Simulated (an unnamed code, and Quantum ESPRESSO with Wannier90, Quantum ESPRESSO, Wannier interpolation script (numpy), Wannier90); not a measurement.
## Do two codes agree on the Hall response of LiPd?

The same cell of LiPd goes through two programs. Which numbers are robust?

Program: unnamed code, and Quantum ESPRESSO with Wannier90. Level of theory: PBE, plane waves, spinors with spin–orbit coupling; Wannier interpolation. Results are calculated unless marked as measured.

In doubt: a PseudoDojo file used here is known to give poor structures and forces (steps 5, 6, 7), which bears on pressures, cells, forces and phonons.

### 1. The starting structure

It takes space group Pm-3m (No. 221, cubic). Conventional cell: a = 2.977 Å, b = 2.977 Å, c = 2.977 Å, α = 90.00°, β = 90.00°, γ = 90.00°. Li has 8 Pd at 2.58 Å nearest. Nearest to Pd lie 8 Li at 2.58 Å. Farther neighbours are not listed.

The cell is taken from the Crystallography Open Database. 

### 2. SCF on spinors, the unnamed code

Without spin–orbit coupling the spin Hall conductivity of a non-magnetic crystal vanishes, so the run uses two-component states. It also sets the energy scale for the windows of the Wannier step. A path through the zone is solved too, as a test for the model.

input.yaml

```yaml
crystal:
  lattice:
    - [2.977, 0.0, 0.0]
    - [0.0, 2.977, 0.0]
    - [0.0, 0.0, 2.977]
  atoms:
    - { symbol: Li, position: [0.0, 0.0, 0.0] }
    - { symbol: Pd, position: [0.5, 0.5, 0.5] }
kpoints:
  mp_grid: { grid: [7, 7, 7] }
  band_path:
    path:
      - [0.0, 0.0, 0.0]
      - [0.0, 0.5, 0.0]
      - [0.5, 0.5, 0.0]
      - [0.0, 0.0, 0.0]
      - [0.5, 0.5, 0.5]
      - [0.0, 0.5, 0.0]
    npoints: 15
scf:
  occupations: { method: fermi_dirac, width: 0.05 }
  n_extra_bands: 17
  max_iter: 120
hamiltonian:
  xc: pbe
  pseudopotentials: { kind: nc_fr }
magnetization:
  noncollinear: true
  spin_orbit: true
basis:
  ecutwfc: 890.0
output:
  write_bands: true
  eigenvalues: true
checkpoint:
  write: ck
```

Launch:

```console
> dft run input.yaml --threads 2 --pin off --max-ram 6144MiB --backend cpu --events-out ev --progress --plain --runs-dir out
```

Numbers of over 12 decimals in the logs are rounded to 6 here.

What it wrote:

```text
Warning: basis.ecutwfc = 890 eV is below the records' recommended 1115.666836 eV, and the density's cutoff is lower with it unless basis.ecutrho_ratio is high enough to keep the records' density cutoff: compare with a run at a higher cutoff
scf.n_extra_bands = 17 over 21 filled bands (N_el = 21.0): the run solves 38 bands
Engine: dft, aarch64-unknown-linux-gnu
Pseudopotentials: kind: nc_fr
[...]
k-point 0: bands = [... 17 lower, 10.9741, 10.9741, 10.9741, 11.2686, 11.2686, 20.6556, 20.6556, 20.9548, ... 13 higher]
  k-point 1: bands = [... 17 lower, 10.7633, 10.8686, 10.8686, 11.1734, 11.1734, 19.2647, 19.2647, 21.3613, ... 13 higher]
  k-point 2: bands = [... 17 lower, 10.3538, 10.4854, 10.4854, 11.1569, 11.1569, 16.5806, 16.5806, 22.9567, ... 13 higher]
  k-point 19: bands = [... 17 lower, 11.5953, 11.6257, 11.6257, 16.3922, 16.3922, 18.2916, 18.2916, 18.5396, ... 13 higher]
[key lines of the parts left out:]
SCF converged after 8 iterations
Magnetization: |M| = 0.0000 μB,  M = (+0.0000, +0.0000, +0.0000) μB
Free energy (F): -3883.306603 eV
Fermi energy:    11.926253 eV
```

It took 14 s on 2 threads of Arm Neoverse V2, shared host; peak memory 0.42 GiB; 27 s of CPU time.

This step gave:

```
Fermi energy : 11.93 eV
```

The run, held to time reversal, converged; its Fermi energy lies at 11.93 eV on this program's zero.

The cutoff lies under the one recommended for these potentials, to save time; total energies need not be converged at it.

### 3. Wannier functions

Hall sums need up to millions of k-points, far too many to solve directly. Wannier functions carry the Hamiltonian from a coarse mesh to any point. States in the frozen window are kept exactly on the mesh, and the wide outer window gives the s and p orbitals states to project on.

Trial orbitals: Li 2s, Li 2p, Pd 5s, Pd 5p and Pd 4d (26 spinor functions). The windows are counted from the Fermi energy of the run before: outer to 44.6 eV above it, frozen to 3.0 eV.

input.yaml, the sections that differ from step 2:

```yaml
kpoints:
  mp_grid: { grid: [7, 7, 7] }
checkpoint:
  read: ck
  post_process_only: true
output:
  wannier:
    kmesh: [5, 5, 5]
    projections:
      - { species: Li, l: s, shell: 2 }
      - { species: Li, l: p, shell: 2 }
      - { species: Pd, l: s, shell: 5 }
      - { species: Pd, l: p, shell: 5 }
      - { species: Pd, l: d, shell: 4 }
    seedname: w
    disentanglement:
      window: [6.45, 56.49]
      frozen_window: [6.45, 14.93]
      conv_tol: 1.0e-07
      mix: 1.0
    minimise: true
    conv_tol: 1.0e-05
    max_iter: 1500
    write_tb: true
# crystal, scf, hamiltonian, magnetization, basis: as in step 2
```

What it wrote:

```text
[...]
Li: the file doesn't list 2p, so it is added from the neutral free atom
Pd: the file doesn't list 5s, so it is added from the neutral free atom
Pd: the file doesn't list 5p, so it is added from the neutral free atom
[...]
Crystal: 2 atoms, lattice volume = 26.384 Å³
Basis set: ecut = 890 eV, 1575 PW (Γ)
Bands: 38, of which v1, the nominal top of the filled ones, is band 21 counted from 1 (20 counted from 0)
[...]
k-point 2: bands = [... 17 lower, 10.3538, 10.4854, 10.4854, 11.1569, 11.1569, 16.5806, 16.5806, 22.9567, ... 13 higher]
  k-point 19: bands = [... 17 lower, 11.5953, 11.6257, 11.6257, 16.3922, 16.3922, 18.2916, 18.2916, 18.5396, ... 13 higher]
Wannier search: line search 1 of at most 1500: gauge-dependent spread (as the search counts it) 11.9265761 Å², largest recent change 8.0e0 Å² and fall left 1.1e-1 Å² against conv_tol 1.0e-5 Å², 0 stops escaped
[key lines of the parts left out:]
Magnetization: |M| = 0.0000 μB,  M = (+0.0000, +0.0000, +0.0000) μB
Free energy (F): -3883.306603 eV
Fermi energy:    11.926253 eV
```

The job ended after 32 s (2 threads; peak memory 0.93 GiB; 61 s of CPU time).

Read from the output:

```
gauge-invariant spread                         : 18.32 Å²
total spread                                   : 23.42 Å²
line searches of the spread                    : 32
subspace iterations                            : 65
mean miss of frozen states between mesh points : 0.008059 eV
```

The run warns that some states missed the solver's threshold; the test on the path below shows whether that reached the model.

### 4. Sums over the zone

The spin Berry curvature peaks sharply where spin–orbit coupling splits states near the Fermi energy, so the sum is repeated on finer meshes, and a temperature smooths the occupation step.

A script picks the subspace from the projections, lowers the spread by a short descent, and takes spin and orbital operators from the orthonormalised projections. Pairs of states closer than 0.02 eV are damped in the spin and orbital sums (the key broadening serves the optics alone). Meshes are rounded to multiples of the Wannier mesh, and the results are averaged over the point group, which imposes its zeros and equalities. The tops of the windows are set anew from the energies on the Wannier mesh. 

berry.in

```
seed = w
model = projections
fermi_energy = 11.92625
temperature = 300
threads = 2
electrons = 11
meshes = 35 35 35  70 70 70  105 105 105
reduce_mesh = true
outer_window = 6.45 53.43
frozen_window = 6.45 14.93
subspace_iterations = 15
spread_steps = 150
start = atomic
broadening = 0.1
bands_file = bands.tsv
path = 0 0 0  0 0.5 0  0.5 0.5 0  0 0 0  0.5 0.5 0.5  0 0.5 0
check_window = 1.5
```

Launch:

```console
> python berry.py berry.in
```

What it wrote:

```text
Wannier interpolation of Berry-phase quantities

 bands 66, functions 26, k-points 125 (5 5 5), neighbours 6
 states in the outer window: 50 to 54; frozen: 10 to 14
 subspace: Omega_I = 18.9555 A^2 after 15 iterations; least singular value of the projections 3.16e-03; spread descent 45 steps; share on the trial orbitals 0.9769
 total spread 30.8950 A^2
   n      centre (A)                     spread (A^2)
   1    0.0000    0.0000    0.0000     1.4351
   2    0.0000    0.0000    0.0000     1.4351
   3    0.0000    0.0000    0.0000     1.1453
   4    0.0000    0.0000    0.0000     1.1453
   5    0.0000    0.0000    0.0000     1.1453
   6    0.0000    0.0000    0.0000     1.1453
[...]
sums are averaged over 96 operations of the point group (48 with time reversal)
 Fermi level of the model for 11 electrons at 300 K: 11.8501 eV (-76 meV from the typed one)

 bands on the path within 1.5 eV of the Fermi level: miss against the run's own, r.m.s. 28.3 meV, largest 96 meV (770 levels)
 model ready after 10 s

 anomalous Hall conductivity at the Fermi level (S/cm)
   mesh            T = 0: yz          zx          xy    |  T: yz          zx          xy       seconds   points summed
   35   35   35          0.0         0.0         0.0  |         0.0         0.0         0.0      24.5     42875
   70   70   70          0.0         0.0         0.0  |         0.0         0.0         0.0       8.7     15000
  105  105  105          0.0         0.0         0.0  |         0.0         0.0         0.0      20.1     35750
 mesh 35 35 35: spin Hall z:xy x:yz y:zx     127.6     127.6     127.6; orbital   -1215.4   -1215.4   -1215.4; Nernst   0.000   0.000   0.000
 mesh 70 70 70: spin Hall z:xy x:yz y:zx     126.6     126.6     126.6; orbital   -1215.6   -1215.6   -1215.6; Nernst   0.000   0.000   0.000
 mesh 105 105 105: spin Hall z:xy x:yz y:zx     127.0     127.0     127.0; orbital   -1215.8   -1215.8   -1215.8; Nernst   0.000   0.000   0.000
 largest part removed by the averaging on the shifted mesh 35 35 35 (noise of model and mesh): ahc 0, shc 0, ohc 1

 at the Fermi level, T = 300 K: states below 11.000, density of states 0.663 /eV a cell
[...]
plasma energies xx yy zz (eV):    7.015    7.015    7.015
[...]
spin Hall conductivity ((hbar/e) S/cm); rows current, columns field
   x         0.0        0.0        0.0
             0.0        0.0      127.0
             0.0     -127.0        0.0
   y         0.0        0.0     -127.0
             0.0        0.0        0.0
           127.0        0.0        0.0
   z         0.0      127.0        0.0
          -127.0        0.0        0.0
             0.0        0.0        0.0
 orbital (atom-centred) Hall conductivity ((hbar/e) S/cm); rows current, columns field
   x         0.0        0.0        0.0
             0.0        0.0    -1215.8
             0.0     1215.8        0.0
   y         0.0        0.0     1215.8
             0.0        0.0        0.0
         -1215.8        0.0        0.0
   z         0.0    -1215.8        0.0
          1215.8        0.0        0.0
             0.0        0.0        0.0
[...]
done after 64 s
```

Run time: 64 s. Hardware: 2 threads; peak memory 0.38 GiB.

Counting electrons on the dense mesh moves the Fermi energy by -76 meV from the typed one; the mesh and smearing of the self-consistent run and the miss of the model all enter. All sums of the script use the moved value.

The model follows the run's bands within 1.5 eV of the Fermi energy to 28 meV r.m.s. and 96 meV at worst, inside the 50 and 400 meV that were set as limits.

On the meshes from coarse to fine the spin Hall component z:xy at 300 K reads 128, 127 and 127 (hbar/e) S/cm. The last step changes it by under 1 %, so at the Fermi energy the sum has settled for this model.

T = 300 K, mesh [105, 105, 105]. Spin Hall conductivity, z:xy = x:yz = y:zx against shift of the Fermi energy, zero at the neutral filling:

shift of the Fermi energy (eV), spin Hall conductivity, z:xy = x:yz = y:zx ((hbar/e) S/cm) and a bar:
```
    -1.50        767 #####################
    -1.35       1072 ##############################
    -1.20        613 #################
    -1.05        357 ##########
    -0.95        340 ##########
    -0.80        313 #########
    -0.65        188 #####
    -0.50        134 ####
    -0.35        117 ###
    -0.20        112 ###
    -0.05        122 ###
     0.00        127 ####
     0.05        128 ####
     0.20        119 ###
     0.35        111 ###
     0.50        104 ###
     0.65         98 ###
     0.80         93 ###
     0.95         88 ##
     1.05         83 ##
     1.20         69 ##
     1.35         19 #
     1.50          1
```

### 5. SCF on spinors, Quantum ESPRESSO

The second program starts from the same cell.

scf.in

```
&control
  calculation = 'scf', prefix = 'w', outdir = './tmp', pseudo_dir = './pseudo'
/
&system
  ibrav = 0, nat = 2, ntyp = 2
  ecutwfc = 70
  occupations = 'smearing', smearing = 'fd', degauss = 0.003675
  nbnd = 39
  noncolin = .true., lspinorb = .true.
/
&electrons
  conv_thr = 1e-09, mixing_beta = 0.2, mixing_mode = 'plain', electron_maxstep = 100
/
CELL_PARAMETERS angstrom
 2.97700000 0.00000000 0.00000000
 0.00000000 2.97700000 0.00000000
 0.00000000 0.00000000 2.97700000
ATOMIC_SPECIES
 Li 1.0 Li.upf
 Pd 1.0 Pd.upf
ATOMIC_POSITIONS crystal
 Li 0.00000000 0.00000000 0.00000000
 Pd 0.50000000 0.50000000 0.50000000
K_POINTS automatic
 5 5 5 0 0 0
```

Launch:

```console
> OMP_NUM_THREADS=1 mpirun -n 2 pw.x -nk 2 -in scf.in > scf.out
```

What it wrote:

```text
[excerpt: banner, timings and solver notes left out]
Program PWSCF v.7.5 starts
     bravais-lattice index     =            0
     lattice parameter (alat)  =       5.6257  a.u.
     unit-cell volume          =     178.0464 (a.u.)^3
     number of atoms/cell      =            2
     number of atomic types    =            2
     number of electrons       =        21.00
     number of Kohn-Sham states=           39
[...]
Called by electrons:
     Called by c_bands:
     Called by *egterg:
     Called by h_psi:
     General routines
     Parallel routines
=------------------------------------------------------------------------------=
   JOB DONE.
=------------------------------------------------------------------------------=
=------------------------------------------------------------------------------=
   JOB DONE.
=------------------------------------------------------------------------------=
[key lines of the parts left out:]
!    total energy              =    -285.41726474 Ry
the Fermi energy is    11.8878 ev
convergence has been achieved in  11 iterations
```

Read from the output:

| Quantity | Value |
| --- | --- |
| Fermi energy | 11.89 eV |

The run, held to time reversal, converged; its Fermi energy lies at 11.89 eV on this program's zero.

### 6. Non-self-consistent run

This interface needs every point of a uniform mesh, without symmetry, and many empty states for the outer window.

nscf.in

```
&control
  calculation = 'nscf', prefix = 'w', outdir = './tmp', pseudo_dir = './pseudo', verbosity = 'low'
/
&system
  ibrav = 0, nat = 2, ntyp = 2
  ecutwfc = 70
  occupations = 'smearing', smearing = 'fd', degauss = 0.003675
  nbnd = 64
  noncolin = .true., lspinorb = .true.
  nosym = .true., noinv = .true.
/
&electrons
  conv_thr = 1e-09, mixing_beta = 0.2, mixing_mode = 'plain', electron_maxstep = 100, diago_full_acc = .true.
/
CELL_PARAMETERS angstrom
 2.97700000 0.00000000 0.00000000
 0.00000000 2.97700000 0.00000000
 0.00000000 0.00000000 2.97700000
ATOMIC_SPECIES
 Li 1.0 Li.upf
 Pd 1.0 Pd.upf
ATOMIC_POSITIONS crystal
 Li 0.00000000 0.00000000 0.00000000
 Pd 0.50000000 0.50000000 0.50000000
K_POINTS crystal
125
 0.0000000000 0.0000000000 0.0000000000 0.00800000
 0.0000000000 0.0000000000 0.2000000000 0.00800000
 0.0000000000 0.0000000000 0.4000000000 0.00800000
 ... (the rest of the uniform mesh)
```

Launch:

```console
> OMP_NUM_THREADS=1 mpirun -n 2 pw.x -nk 2 -in nscf.in > nscf.out
```

What it wrote:

```text
[excerpt: banner, timings and solver notes left out]
[banner, memory and clock lines left out]
     bravais-lattice index     =            0
     lattice parameter (alat)  =       5.6257  a.u.
     unit-cell volume          =     178.0464 (a.u.)^3
     number of atoms/cell      =            2
     number of atomic types    =            2
     number of electrons       =        21.00
     number of Kohn-Sham states=           64
     kinetic-energy cutoff     =      70.0000  Ry
     charge density cutoff     =     280.0000  Ry
[...]
Dense  grid:    13997 G-vectors     FFT dimensions: (  30,  30,  30)
     The potential is recalculated from file :
     ./tmp/w.save/charge-density
     Starting wfcs are   22 randomized atomic wfcs +   42 random wfcs
     Band Structure Calculation
     End of band structure calculation
     Number of k-points >= 100: set verbosity='high' to print the bands.
     the Fermi energy is    11.8877 ev
     (compare with:    11.8878 eV, computed in scf)
     XML data file, pseudopotentials, collected wavefunctions
```

### 7. The interface to Wannier90

Overlaps between neighbouring points give spreads and the position operator; the spin matrices serve the spin current.

pw2wan.in

```
&inputpp
  outdir = './tmp', prefix = 'w', seedname = 'w'
  write_mmn = .true., write_amn = .true., write_spn = .true., spn_formatted = .true.
/
```

Launch:

```console
> OMP_NUM_THREADS=1 mpirun -n 2 pw2wannier90.x -in pw2wan.in > pw2wannier90.out
```

What it wrote:

```text
[excerpt: banner, timings and solver notes left out]
[banner, memory and clock lines left out]
     Reading nscf_save data
     ./tmp/w.save/
     IMPORTANT: XC functional enforced from input :
     Exchange-correlation= PBE
                           (   1   4   3   4   0   0   0)
     Any further DFT definition will be discarded
     Please, verify this is what you really want
     Reading collected, re-writing distributed wavefunctions
      Spin CASE ( non-collinear )
  Wannier mode is: standalone
  -----------------
  *** Reading nnkp
  -----------------
[...]
0.000000    0.000000    0.000000  1  1  1    1.000000
[... cut ...]
  *** Compute  A projections
  Number of local k points =      125
  AMN calculated
  ---------------
  *** Compute  M
  ---------------
  Number of local k points =      125
  MMN calculated
  ------------------
  *** Compute  Spin
  ------------------
  Number of local k points =      125
  SPIN calculated
  *** Orbital terms are not computed
  *** SHC terms are not computed
  ----------------
  *** Write bands
  ----------------
  *** Plot info is not printed
  *** Parity info is not printed
  ------------
  *** Stop pp
  ------------
     Internal routines:
     Internal routines:
```

### 8. Wannier90

The subspace is chosen for smoothness across the zone with the frozen states kept; with no localisation steps the functions are the projections of the trial orbitals on that subspace.

w.win

```
num_wann = 26
num_bands = 54
exclude_bands = 1-10
dis_win_max = 51.95
dis_froz_max = 14.89
dis_num_iter = 100
dis_conv_tol = 1e-7
dis_mix_ratio = 0.8
num_iter = 0
conv_tol = 1e-6
conv_window = 4
num_print_cycles = 50
guiding_centres = true
spinors = true
spn_formatted = true
write_u_matrices = true
begin projections
f=0.000000,0.000000,0.000000:s;p
f=0.500000,0.500000,0.500000:s;p;d
end projections
begin unit_cell_cart
ang
 2.97700000 0.00000000 0.00000000
 0.00000000 2.97700000 0.00000000
 0.00000000 0.00000000 2.97700000
end unit_cell_cart
begin atoms_frac
Li 0.00000000 0.00000000 0.00000000
Pd 0.50000000 0.50000000 0.50000000
end atoms_frac
mp_grid = 5 5 5
begin kpoints
 0.0000000000 0.0000000000 0.0000000000
 0.0000000000 0.0000000000 0.2000000000
 0.0000000000 0.0000000000 0.4000000000
 ... (the rest of the uniform mesh)
end kpoints
```

Launch:

```console
> OMP_NUM_THREADS=1 mpirun -n 2 wannier90.x w > wannier90.out
```

What it wrote:

```text
[excerpt: banners, tables of k-points and intermediate centres left out]
                                    SYSTEM
                                    ------
                              Lattice Vectors (Ang)
                    a_1     2.977000   0.000000   0.000000
                    a_2     0.000000   2.977000   0.000000
                    a_3     0.000000   0.000000   2.977000
                   Unit Cell Volume:      26.38375  (Ang^3)
                        Reciprocal-Space Vectors (Ang^-1)
                    b_1     2.110576   0.000000   0.000000
[...]
 All done: wannier90 exiting
```

Wannier90's subspace iteration was stopped at its cap, which is common practice; the check of the interpolation is the first test of the model.

Numbers from this step:

```
gauge-invariant spread : 19.40 Å²
diagonal spread        : 5.06e-5 Å²
off-diagonal spread    : 13.66 Å²
total spread           : 33.05 Å²
```

Interpolated by postw90 (geninterp) along a path through the zone, the model misses the run's bands near the Fermi energy by 12 meV r.m.s. (71 meV at most).

[end of part 1 of 2]

[Logs and program files are shortened in this print: banners, set-up blocks, solver, clock and traceback lines can be left out without a mark of their own.]

[Logs are printed without paths, hosts, clocks, repeated set-up lines and the standing remarks that a program may print on its own settings, such as how far it seeks lower states.]

[Hosts, paths, dates, database ids (printed as entryN), source tags and the programs' standing remarks are cut or masked in the printed files.]

[Where a cell is said to come from a database of computed structures, the database is the Materials Project.]

[Lattice constants of own cells that a recipe calls measured were typed without a cited source.]
